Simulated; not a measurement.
Rows from a G0W0 calculation on TlBr (Pm-3m) (G0W0 on PBE, plane waves, PAW; PAW set soft_1; 4×4×4 mesh, 66 empty bands, screening to 60 eV, PAW set soft_1 files), in eV. Spin-orbit coupling is left out.

| row | k | band | start | Σx | Σc at the solution | Vxc |
| --- | --- | --- | --- | --- | --- | --- |
| A | (0.000, 0.000, -0.500) | c1 | 7.112 | -6.824 | -3.079 | -10.242 |
| B | (0.000, 0.000, -0.500) | v1 | 5.257 | -18.996 | 1.886 | -16.668 |
| C | (0.000, 0.000, -0.500) | v2 | 4.458 | -19.711 | 3.053 | -16.109 |
| D | (0.000, 0.000, -0.500) | c2 | 11.019 | -6.596 | -3.824 | -11.053 |

**Question.** Give the quasiparticle energies and the shift of each level.

The quasiparticle equation reads E = start + Σx + Σc(E) − Vxc.

| row | E (eV) | shift (eV) |
| --- | --- | --- |
| A | 7.450 | +0.338 |
| B | 4.815 | −0.442 |
| C | 3.909 | −0.549 |
| D | 11.652 | +0.633 |

The gap over the computed points goes from 1.86 eV to 2.64 eV.

Limits: not at the basis limit; no spin-orbit coupling; coarse k mesh.

Cost of the run (G0W0, PBE, TlBr, 2 atoms, k-mesh 4×4×4, cutoff 420 eV, 66 empty bands, screening cutoff 60 eV, contour deformation): 2.8 s of wall time on 1 × NVIDIA GB200 (shared by up to 2 runs) with 24 threads of Arm Neoverse V2, shared host.

[Runs of the session that timed out or met a known fault of the program may be left out.]

[Cells called generated may have been cut or substituted from an entry of the Crystallography Open Database or the Materials Project.]

[Hosts, paths, dates, database ids (printed as entryN), source tags and the programs' standing remarks are cut or masked in the printed files.]
